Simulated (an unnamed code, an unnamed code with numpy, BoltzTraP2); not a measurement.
## AlAs: electron mobility, acoustic against temperature, fitted and tested on a withheld row

System: AlAs, 2 Al and 2 As in the cell, space group P6_3mc. Cell as run: a = 3.971, b = 3.971, c = 6.529 Å, angles 90.0, 90.0, 120.0°, 4 atoms. From the study “AlAs: polar coupling, polarons and model mobilities”.

Method: DFT LDA, scalar-relativistic, plane waves, PAW (unnamed code). Settings shared by all rows: cutoff 420 eV. The relaxation-time mobilities include in-scattering, computed again from the inputs after a first pass without it. The continuum model cannot tell whether a carrier traps itself on a few atoms, as holes do in many halides and oxides. Two models stand side by side: the polaron model dresses the carrier and counts polar modes alone, while the relaxation-time model keeps the bare mass and adds acoustic and impurity scattering, so their mobilities need not agree. Hellwarth's formula also reads low where kT is well under the phonon energy, by about 3kT/2ħω. These are closed-form models on parabolic, isotropic bands, good for trends.

Models at n = N_ionised = 1e16 cm^-3; no intervalley or optical deformation scattering.

The table, with one value held back:

```tsv
temperature (K)	electron mobility, acoustic (cm²/Vs)
100	50700
150	27600
200	17900
300	9760
400	6340
500	4540
700	?
```

What electron mobility, acoustic should the row at temperature = 700 K hold? Fit a suitable law to the other rows.

**Law.** Phonon-limited mobilities often follow a power of the temperature over a limited range, a straight line of ln μ against ln T. Only rows from 200 K up are used. In symbols, ln μ = c0 + c1 ln T, with electron mobility, acoustic in cm²/Vs.

**Fit.** Least squares on 4 rows: the means are 5.80205 for ln T and 9.03848 for ln μ; the sums about the means are Sxx = 0.469506 and Sxy = -0.703028. So c1 = Sxy/Sxx = -1.4974 and c0 = 9.03848 − c1 × 5.80205 = 17.726.

```tsv
temperature (K)	ln T	ln μ	computed	fit	computed − fit
200	5.2983	9.7926	17900	17895.9	4.1
300	5.7038	9.1860	9760	9751.0	9.0
400	5.9915	8.7546	6340	6338.1	1.9
500	6.2146	8.4207	4540	4538.1	1.9
```

The exponent is c1 = -1.5, so μ goes as T^-1.5 over this range. This recovers the T^(−3/2) law that the deformation-potential formula has built in.

**Prediction.** At temperature = 700 K, ln T = 6.5511, the fit gives ln μ = 7.9164, so the law predicts 2741.8 cm²/Vs. The computed value is 2740 cm²/Vs, 1.8 below the prediction. The row lies beyond the fitted rows, so this is an extrapolation.

Measured cost of this study's runs, whether or not they are used above (LDA, AlAs, 4 atoms), all on 2 threads of Arm Neoverse V2, shared host:

| program | run | k-mesh | cutoff | dense mesh | runs | wall time |
| --- | --- | --- | --- | --- | --- | --- |
| unnamed code | SCF | 6×6×4 | 420 eV | – | 3 | 1.9 to 4 s each |
| unnamed code | cell relaxation | 9×9×4 | 420 eV | – | 2 | 7.2 to 15 s each |
| unnamed code | SCF | 9×9×4 | 420 eV | – | 1 | 5.9 s |
| unnamed code | SCF, dense-mesh levels and bands, from a saved state | 9×9×4 | 420 eV | 18×18×10 | 1 | 24 s |
| unnamed code | SCF and states at listed k-points, from a saved state | 9×9×4 | 420 eV | – | 3 | 4.4 to 21 s each |
| BoltzTraP2 | BoltzTraP2 interpolation and integration | – | – | 18×18×10 | 1 | 5 s |
| unnamed code | relaxation of atoms and states at listed k-points | 6×6×4 | 420 eV | – | 6 | 3.7 to 12 s each |
| unnamed code | DFPT phonons | 9×9×4 | 420 eV | – | 1 | 2.3 min |

[Launcher and loader lines and one remark on files are left out of these logs.]

[Logs are printed without paths, hosts, clocks, repeated set-up lines and the standing remarks that a program may print on its own settings, such as how far it seeks lower states.]

[Hosts, paths, dates, database ids (printed as entryN), source tags and the programs' standing remarks are cut or masked in the printed files.]
